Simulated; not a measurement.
```
! title: Mn3Si (Fm-3m): electron–phonon coupling and resistivity
! method: DFT PBEsol, scalar-relativistic, plane waves, PAW; PAW set soft_1
! program: unnamed code
! settings of one run: cutoff 420 eV, 16×16×16 k-mesh, Gaussian occupations, smearing width 0.15 eV, collinear spin, 24×24×24 scattering mesh, 4×4×4 q-mesh, PAW set soft 1, starting moments -2.35 0.62 0.62 0 μB
! cost: 7 runs, 5.8 min in all on 1 × NVIDIA GB200 with 16 threads of Arm Neoverse V2, shared host (the runs of this entry)
! notes: The run is spin-polarised, with a total moment of -1.12 μB a cell (absolute 3.43). The program’s warnings: phonon interpolation lacks quadrupole term. At 800 K the mean free path from ρℓ/ρ falls to about 0.97 nm in the direction where it is shortest, a few atomic spacings, where real metals begin to saturate below the Boltzmann values. In the run quoted no mode is imaginary at the wavevectors of the 4×4×4 mesh; wavevectors off that mesh are interpolated. Only scattering by harmonic phonons counts; impurities, grain boundaries, magnons and spin disorder and thermal expansion are left out. [rest of the remark cut]
! run: PBEsol, q 4×4×4, k 16×16×16, scattering 24×24×24
! coupling constant λ: spin up: 0.0674; spin down: 0.763
! log mean phonon energy ħω_log: spin up: 24.1 meV; spin down: 24.2 meV
! states at the Fermi level: spin up: 0.481 states/eV/spin/cell; spin down: 3.85 states/eV/spin/cell
! resistivity at 300 K: 38.1 μΩ cm
! Drude plasma energy: spin up: 1.15 eV; spin down: 2.88 eV
! resistivity times mean free path: 10.8 × 10⁻¹⁶ Ω m²
! Hall coefficient at 300 K: 247 × 10⁻¹¹ m³/C
! change between its two finest scattering meshes: λ 3 %, resistivity at 300 K 4 %
! time of that run: 3 min
CELL_PARAMETERS angstrom
0.00000 2.78253 2.78253
2.78253 0.00000 2.78253
2.78253 2.78253 0.00000
ATOMIC_POSITIONS crystal
Mn 0.50000 0.50000 0.50000
Mn 0.25000 0.25000 0.25000
Mn 0.75000 0.75000 0.75000
Si 0.00000 0.00000 0.00000
```

[Logs are printed without paths, hosts, clocks, repeated set-up lines and the standing remarks that a program may print on its own settings, such as how far it seeks lower states.]

[Hosts, paths, dates, database ids (printed as entryN), source tags and the programs' standing remarks are cut or masked in the printed files.]
